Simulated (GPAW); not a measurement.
# CdI2 (P-3m1): G0W0 on several meshes in GPAW

Wanted: mesh dependence and cost of G0W0 for CdI2 (P-3m1).

Program: GPAW 26.7.0. Level of theory: PBE and many-body steps on it, plane waves. Results are calculated unless marked as measured.

## 1. Set-up

It takes space group P-3m1 (No. 164, trigonal). The conventional cell has a = 4.244 Å, b = 4.244 Å, c = 6.859 Å, α = 90.00°, β = 90.00°, γ = 120.00°. Nearest to Cd lie 6 I at 2.99 Å. Nearest to I lie 3 Cd at 2.99 Å. Farther neighbours and most contacts between anions are not listed.

As a file:

```cif
data_structure
_symmetry_space_group_name_H-M 'P 1'
_symmetry_Int_Tables_number 1
_cell_length_a 4.2440
_cell_length_b 4.2440
_cell_length_c 6.8590
_cell_angle_alpha 90.000
_cell_angle_beta 90.000
_cell_angle_gamma 120.000
_cell_volume 106.99
loop_
_atom_site_label
_atom_site_type_symbol
_atom_site_fract_x
_atom_site_fract_y
_atom_site_fract_z
_atom_site_occupancy
Cd1 Cd 0.00000 0.00000 0.00000 1
I2 I 0.33333 0.66667 0.24920 1
I3 I 0.66667 0.33333 0.75080 1
```

The cell and positions come from the Crystallography Open Database and are kept as given unless a step says otherwise. Spin-orbit coupling is left out unless a step names it.

## 2. Empty states on the mesh, 3×3×2 mesh, 370 bands

This step: GPAW 26.7.0; DFT, PBE, plane waves, PAW.

The sums over transitions need many empty states on a uniform mesh; this step solves for them.

The input, run.py:

```python
import json
import numpy as np
from gpaw.mpi import world
from gpaw import GPAW

calc = GPAW('gs.gpw').fixed_density(kpts={'size': (3, 3, 2), 'gamma': True},
    parallel={'domain': 1, 'band': 1},
    txt='nscf.txt')
calc.diagonalize_full_hamiltonian(nbands=370)
calc.write('full.gpw', mode='all')
res = {}
kpts = calc.get_ibz_k_points()
res['kpts'] = kpts
res['eigenvalues'] = [calc.get_eigenvalues(kpt=k) for k in range(len(kpts))]
res['n_electrons'] = calc.get_number_of_electrons()

if world.rank == 0:
    with open('result.json', 'w') as f:
        json.dump(res, f, default=lambda x: x.tolist())
```

Command:

```sh
$ mpirun -n 4 gpaw python run.py
```

Numbers of over 12 decimals in the logs are rounded to 6 here.

Output:

```text
Diagonalizing LCAO Hamiltonian
Converting LCAO to pw mode
convergence criteria:
- Maximum integral of absolute [eigenst]ate change: 4e-08 eV^2 / valence electron
maximum number of iterations: 100

SCF iterations
|iter     |     time |      energy | eigst |  dens |
|iter:   1|  |             | +0.37 |       |
|iter:   2|  |             | -0.61 |       |
|iter:   3|  |             | -1.99 |       |
|iter:   4|  |             | -3.36 |       |
|iter:   5|  |             | -4.47 |       |
|iter:   6|  |             | -5.78 |       |
|iter:   7|  |             | -6.89 |       |
|iter:   8|  |             | -7.57c|       |
SCF steps: 8
  __  _  _
 | _ |_)|_||  |
 |__||  | ||/\| - 26.7.0

Input parameters:
  mode=PW(ecut=450.000000),
  convergence={'density': 1e-06, 'bands': -3},
  gpts=array([21, 21, 35]),
  kpts=MonkhorstPack(size=(3, 3, 2), gamma=True),
  maxiter=100,
  nbands=20,
  occupations=Occupations(name='fermi-dirac', width=0.001, fixmagmom=False),
  parallel={'domain': 1, 'band': 1},
  xc=XC(name='PBE')
Matrix size: 2321x2321
# Writing to full.gpw (mode='all')
  [... matrices ...]

timing:  # [seconds]
  Total: 32.566  # ━━━━━━━━━━━━━━━━━━━━━━━━━━━━━━━━━━━━━━━━━━━━━━━━━━━━━━━━━━
```

Elapsed: 37 s, on 4 MPI ranks of Arm Neoverse V1, shared host; peak memory 2 GiB.

Numbers from this step:

```
gap                                                           : 2.504 eV
k of the valence top                                          : 0, 0, 0.5
k of the conduction bottom                                    : 0, 0, 0
least direct gap                                              : 2.637 eV
k points computed                                             : 6
lowest point of the top converged band, above the valence top : 122.2746 eV
```

On this mesh the gap is 2.504 eV.

## 3. 3×3×2

Now the one-shot GW correction: screening in the RPA, then the self-energy of the levels asked for.

This step: G0W0 on PBE, plane waves, PAW.

The input, run.py:

```python
import json
import numpy as np
from gpaw.mpi import world
from gpaw.response.g0w0 import G0W0

gw = G0W0('full.gpw',
    filename='gw',
    kpts=[0, 1],
    bands=(11, 15),
    ecut=39,
    nbands=59,
    integrate_gamma='WS',
    ppa=True)
gw.calculate()
res = {mode: {k: v for k, v in r.items() if k != 'sigma_eskwn'}
       for mode, r in gw.all_results.items()}

if world.rank == 0:
    with open('result.json', 'w') as f:
        json.dump(res, f, default=lambda x: x.tolist())
```

Command:

```sh
$ mpirun -n 4 gpaw python run.py
```

Output:

```text
Using integrator: PointIntegrator
FrequencyGridDescriptor(from 0.000+0.000j to 0.000+27.211j eV, 2 points)
Nonperiodic BCs:  [False False False]
Using integrator: PointIntegrator
FrequencyGridDescriptor(from 0.000+0.000j to 0.000+27.211j eV, 2 points)
Nonperiodic BCs:  [False False False]
  ___  _ _ _
 |   || | | |
 | | || | | |
 |__ ||_____|
 |___|

BZ k-points: Symmetries present (total): 12

  [... matrices ...]
18 k-points: 3 x 3 x 2 Monkhorst-Pack grid + [0.000000,0.000000,1/4]
6 k-points in the irreducible part of the Brillouin zone
       k-points in crystal coordinates                weights
   0:     0.00000000    0.00000000    0.00000000          1/18
   1:     0.00000000    0.00000000    0.50000000          1/18
   2:     0.33333333    0.00000000    0.00000000          6/18
   3:     0.33333333    0.00000000    0.50000000          6/18
   4:     0.33333333    0.33333333    0.00000000          2/18
   5:     0.33333333    0.33333333    0.50000000          2/18

Distributing spins, k-points and bands (1 x 2 x 4) over 4 processes
Number of blocks: 1

Quasi particle states:
k-points (IBZ indices): [0, 1]
Band range: (11, 15)
  [... matrices ...]
Computational parameters:
Plane wave cut-off: 39 eV
Number of bands: 59
Coulomb cutoff: None
Broadening: 0.1 eV

fxc modes: GW
Kernel: RPA
Using Godby-Needs plasmon-pole approximation:
  Fitting energy: i*E0, E0 = 1.000 Hartree
Summing all q:

Calculating screened Coulomb potential
No Coulomb truncation
FrequencyGridDescriptor(from 0.000+0.000j to 0.000+27.211j eV, 2 points)
Removing empty qpoint cache files...

Calculating chi0 body with:
    Ground state adapter containing:
    Number of spins: 1
    Number of kpoints: 18
    Number of irreducible kpoints: 6
    Number of completely occupied states: 13
    Number of partially occupied states: 13
    Occupied states memory: 3.061752 M / cpu

    Linear response parametrization:
    q_c: [0.0, 0.0, 0.0]
    Number of frequency points: 2
    Planewave cutoff: 39.0
    Number of bands: 59
    Number of planewaves: 55
    Broadening (eta): 1e-06
    comm.size: 4
    kncomm.size: 4
    blockcomm.size: 1

    Memory estimate of potentially large arrays:
        chi0_wGG: 0.092316 M / cpu
Integrating chi0 body.

Symmetries of q_c:
    Direct symmetries (Uq -> q): 12
    Indirect symmetries (TUq -> q): 0
In total 12 allowed symmetries.

  [... matrices ...]
6 groups of equivalent kpoints. 66.666667% reduction.

Integral kind: response function
Integrating chi0 head and wings.

Symmetries of q_c:
    Direct symmetries (Uq -> q): 12
    Indirect symmetries (TUq -> q): 0
In total 12 allowed symmetries.

  [... matrices ...]
6 groups of equivalent kpoints. 66.666667% reduction.

Integral kind: response function wings

Calculating chi0 body with:
    Ground state adapter containing:
    Number of spins: 1
    Number of kpoints: 18
    Number of irreducible kpoints: 6
    Number of completely occupied states: 13
    Number of partially occupied states: 13
    Occupied states memory: 3.061752 M / cpu

[... the further q-points ...]

Results:
f:      Occupation numbers
eps:     KS-eigenvalues [eV]
vxc:     KS vxc [eV]
exx:     Exact exchange [eV]
sigma:   Self-energies [eV]
dsigma:  Self-energy derivatives
Z:       Renormalization factors
qp:      QP-energies [eV]

k-point 0 (0): (0.000, 0.000, 0.000)                GW
band       f     eps     vxc     exx   sigma  dsigma       Z      qp
                                                                   GW
  11   1.000   2.746 -16.015 -18.843   2.471  -0.246   0.802   2.459
  12   1.000   2.758 -15.114 -17.773   2.387  -0.246   0.803   2.540
  13   0.000   5.396 -13.292  -9.172  -2.889  -0.215   0.823   6.410
  14   0.000   7.359  -9.936  -5.792  -3.312  -0.212   0.825   8.046

k-point 1 (1): (0.000, 0.000, 0.500)                GW
band       f     eps     vxc     exx   sigma  dsigma       Z      qp
                                                                   GW
  11   1.000   2.892 -16.234 -19.005   2.451  -0.244   0.804   2.635
  12   1.000   2.892 -16.234 -19.005   2.451  -0.244   0.804   2.635
  13   0.000   6.519 -14.884 -10.473  -2.865  -0.226   0.816   7.781
  14   0.000   7.413 -10.297  -6.073  -3.338  -0.213   0.825   8.144
```

It took 9.8 s on 4 MPI ranks; peak memory 1.2 GiB.

This step gave:

- G0W0 gap on the points computed: 3.775 eV
- least direct G0W0 gap on the computed points: 3.870 eV
- Z at the valence top: 0.8037
- Z at the conduction bottom: 0.8233
- starting gap on the mesh: 2.504 eV
- k of the valence top: 0, 0, 0.5
- k of the conduction bottom: 0, 0, 0

The gap on the mesh goes from 2.50 eV to 3.78 eV, a correction of +1.27 eV.

## 4. Empty states on the mesh, 3×3×4 mesh, 69 bands

This step: DFT, PBE, plane waves, PAW.

The input, run.py:

```python
import json
import numpy as np
from gpaw.mpi import world
from gpaw import GPAW

calc = GPAW('gs.gpw').fixed_density(kpts={'size': (3, 3, 4), 'gamma': True},
    nbands=80,
    convergence={'bands': 69},
    txt='nscf.txt')
calc.write('full.gpw', mode='all')
res = {}
kpts = calc.get_ibz_k_points()
res['kpts'] = kpts
res['eigenvalues'] = [calc.get_eigenvalues(kpt=k) for k in range(len(kpts))]
res['n_electrons'] = calc.get_number_of_electrons()

if world.rank == 0:
    with open('result.json', 'w') as f:
        json.dump(res, f, default=lambda x: x.tolist())
```

Command:

```sh
$ mpirun -n 4 gpaw python run.py
```

Output:

```text
Diagonalizing LCAO Hamiltonian
Converting LCAO to pw mode
convergence criteria:
- Maximum integral of absolute [eigenst]ate change: 4e-08 eV^2 / valence electron
maximum number of iterations: 100

SCF iterations
|iter     |     time |      energy | eigst |  dens |
|iter:   1|  |             | +3.75 |       |
|iter:   2|  |             | +2.49 |       |
|iter:   3|  |             | +1.41 |       |
[...]
|iter:  14|  |             | -6.41 |       |
|iter:  15|  |             | -6.93 |       |
|iter:  16|  |             | -7.40c|       |
SCF steps: 16
  __  _  _
 | _ |_)|_||  |
 |__||  | ||/\| - 26.7.0

Input parameters:
  mode=PW(ecut=450.000000),
  convergence={'bands': 69},
  gpts=array([21, 21, 35]),
  kpts=MonkhorstPack(size=(3, 3, 4), gamma=True),
  maxiter=100,
  nbands=80,
  occupations=Occupations(name='fermi-dirac', width=0.001, fixmagmom=False),
  parallel={},
  xc=XC(name='PBE')
# Writing to full.gpw (mode='all')
  [... matrices ...]

timing:  # [seconds]
  Total: 0.062  # ━━━━━━━━━━━━━━━━━━━━━━━━━━━━━━━━━━━━━━━━━━━━━━━━━━━━━━━━━━━
```

It took 21 s on 4 MPI ranks; peak memory 0.69 GiB.

Numbers from this step:

```yaml
gap: 2.504 eV
k_of_the_valence_top: 0, 0, 0.5
k_of_the_conduction_bottom: 0, 0, 0
least_direct_gap: 2.637 eV
k_points_computed: 10
lowest_point_of_the_top_converged_band_above_the_valence_top: 34.16 eV
```

On this mesh the gap is 2.504 eV.

## 5. 3×3×4

This step: G0W0 on PBE, plane waves, PAW.

The input, run.py:

```python
import json
import numpy as np
from gpaw.mpi import world
from gpaw.response.g0w0 import G0W0

gw = G0W0('full.gpw',
    filename='gw',
    kpts=[0, 2],
    bands=(11, 15),
    ecut=39,
    nbands=59,
    integrate_gamma='WS',
    ppa=True)
gw.calculate()
res = {mode: {k: v for k, v in r.items() if k != 'sigma_eskwn'}
       for mode, r in gw.all_results.items()}

if world.rank == 0:
    with open('result.json', 'w') as f:
        json.dump(res, f, default=lambda x: x.tolist())
```

Command:

```sh
$ mpirun -n 4 gpaw python run.py
```

Output:

```text
Using integrator: PointIntegrator
FrequencyGridDescriptor(from 0.000+0.000j to 0.000+27.211j eV, 2 points)
Nonperiodic BCs:  [False False False]
Using integrator: PointIntegrator
FrequencyGridDescriptor(from 0.000+0.000j to 0.000+27.211j eV, 2 points)
Nonperiodic BCs:  [False False False]
  ___  _ _ _
 |   || | | |
 | | || | | |
 |__ ||_____|
 |___|

BZ k-points: Symmetries present (total): 12

  [... matrices ...]
36 k-points: 3 x 3 x 4 Monkhorst-Pack grid + [0.000000,0.000000,1/8]
10 k-points in the irreducible part of the Brillouin zone
       k-points in crystal coordinates                weights
   0:     0.00000000    0.00000000    0.00000000          1/36
   1:     0.00000000    0.00000000    0.25000000          2/36
   2:     0.00000000    0.00000000    0.50000000          1/36
[...]
8:     0.33333333    0.33333333    0.25000000          4/36
   9:     0.33333333    0.33333333    0.50000000          2/36

Distributing spins, k-points and bands (1 x 2 x 4) over 4 processes
Number of blocks: 1

Quasi particle states:
k-points (IBZ indices): [0, 2]
Band range: (11, 15)
  [... matrices ...]
Computational parameters:
Plane wave cut-off: 39 eV
Number of bands: 59
Coulomb cutoff: None
Broadening: 0.1 eV

fxc modes: GW
Kernel: RPA
Using Godby-Needs plasmon-pole approximation:
  Fitting energy: i*E0, E0 = 1.000 Hartree
Summing all q:

Calculating screened Coulomb potential
No Coulomb truncation
FrequencyGridDescriptor(from 0.000+0.000j to 0.000+27.211j eV, 2 points)
Removing empty qpoint cache files...

Calculating chi0 body with:
    Ground state adapter containing:
    Number of spins: 1
    Number of kpoints: 36
    Number of irreducible kpoints: 10
    Number of completely occupied states: 13
    Number of partially occupied states: 13
[...]
q_c: [0.0, 0.0, 0.0]
    Number of frequency points: 2
    Planewave cutoff: 39.0
    Number of bands: 59
    Number of planewaves: 55
    Broadening (eta): 1e-06
    comm.size: 4
    kncomm.size: 4
    blockcomm.size: 1

    Memory estimate of potentially large arrays:
        chi0_wGG: 0.092316 M / cpu
Integrating chi0 body.

Symmetries of q_c:
    Direct symmetries (Uq -> q): 12
    Indirect symmetries (TUq -> q): 0
In total 12 allowed symmetries.

  [... matrices ...]
10 groups of equivalent kpoints. 72.222222% reduction.

Integral kind: response function
Integrating chi0 head and wings.

Symmetries of q_c:
    Direct symmetries (Uq -> q): 12
    Indirect symmetries (TUq -> q): 0
In total 12 allowed symmetries.

  [... matrices ...]
10 groups of equivalent kpoints. 72.222222% reduction.

Integral kind: response function wings

Calculating chi0 body with:
    Ground state adapter containing:
    Number of spins: 1
    Number of kpoints: 36
    Number of irreducible kpoints: 10
    Number of completely occupied states: 13
    Number of partially occupied states: 13
    Occupied states memory: 3.061752 M / cpu

[... the further q-points ...]

Results:
f:      Occupation numbers
eps:     KS-eigenvalues [eV]
vxc:     KS vxc [eV]
exx:     Exact exchange [eV]
sigma:   Self-energies [eV]
dsigma:  Self-energy derivatives
Z:       Renormalization factors
qp:      QP-energies [eV]

k-point 0 (0): (0.000, 0.000, 0.000)                GW
band       f     eps     vxc     exx   sigma  dsigma       Z      qp
                                                                   GW
  11   1.000   2.746 -16.015 -18.845   2.456  -0.244   0.804   2.445
  12   1.000   2.758 -15.114 -17.718   2.327  -0.243   0.804   2.535
  13   0.000   5.396 -13.292  -9.231  -2.819  -0.212   0.825   6.421
[...]
k-point 1 (2): (0.000, 0.000, 0.500)                GW
band       f     eps     vxc     exx   sigma  dsigma       Z      qp
                                                                   GW
[...]
13   0.000   6.519 -14.884 -10.462  -2.858  -0.223   0.818   7.798
  14   0.000   7.413 -10.297  -6.078  -3.316  -0.209   0.827   8.160
```

Elapsed: 19 s, on 4 MPI ranks; peak memory 1.1 GiB; 77 s of CPU time.

Numbers from this step:

```
G0W0 gap on the points computed              : 3.799 eV
least direct G0W0 gap on the computed points : 3.886 eV
Z at the valence top                         : 0.8049
Z at the conduction bottom                   : 0.8251
starting gap on the mesh                     : 2.504 eV
k of the valence top                         : 0, 0, 0.5
k of the conduction bottom                   : 0, 0, 0
```

Against G0W0 in GPAW (3×3×2 mesh, 59 bands, screening to 39 eV, Godby-Needs plasmon pole), the gap moves by +0.024 eV.

## 6. Side by side

Times are wall times on 4 MPI ranks of Arm Neoverse V1, shared host, good to a factor of about two.

| run | mesh | bands | screening cutoff (eV) | DFT gap (eV) | gap on the mesh (eV) | direct (eV) | time |
| --- | --- | --- | --- | --- | --- | --- | --- |
| 3×3×2 | 3×3×2 | 59 | 39 | 2.504 | 3.775 | 3.870 | 9.8 s |
| 3×3×4 | 3×3×4 | 59 | 39 | 2.504 | 3.799 | 3.886 | 19 s |

## 7. Summary of results

* 3×3×2: 3.775 eV
* 3×3×4: 3.799 eV
* known limits: not at the basis limit; no spin-orbit coupling; coarse k mesh

3×3×4: +0.024 eV against 3×3×2. Bands and cutoff are finite, so the gap is not at the basis limit. The miss can reach some tenths of an eV and take either sign; the mesh is an error of its own. These stock PAW sets were not made for GW; the filled d or f shell of I lies in the frozen core, which bears on start and correction. In the G0W0 runs levels were corrected at 2 k points alone, so a gap called «on the mesh» is the least over those, and an edge elsewhere would be missed. A denser mesh or path gives a starting gap of 2.40 eV: the GW mesh misses a band edge, so its gaps are not the fundamental one. The 3×3×2 mesh is coarse for this cell, which bears on the long-range parts of exchange and screening. Mesh or cutoff lie under what a gap needs, so these runs test behaviour and cost; their gaps are not to be quoted. The many-body steps are scalar-relativistic: spin-orbit coupling is not in them.

[Paths, hosts, dates, memory and timing lines, banners, echoed tables and standing remarks are left out of the program output.]

[Logs are printed without paths, hosts, clocks, repeated set-up lines and the standing remarks that a program may print on its own settings, such as how far it seeks lower states.]

[Runs of the session that timed out or met a known fault of the program may be left out.]

[Hosts, paths, dates, database ids (printed as entryN), source tags and the programs' standing remarks are cut or masked in the printed files.]
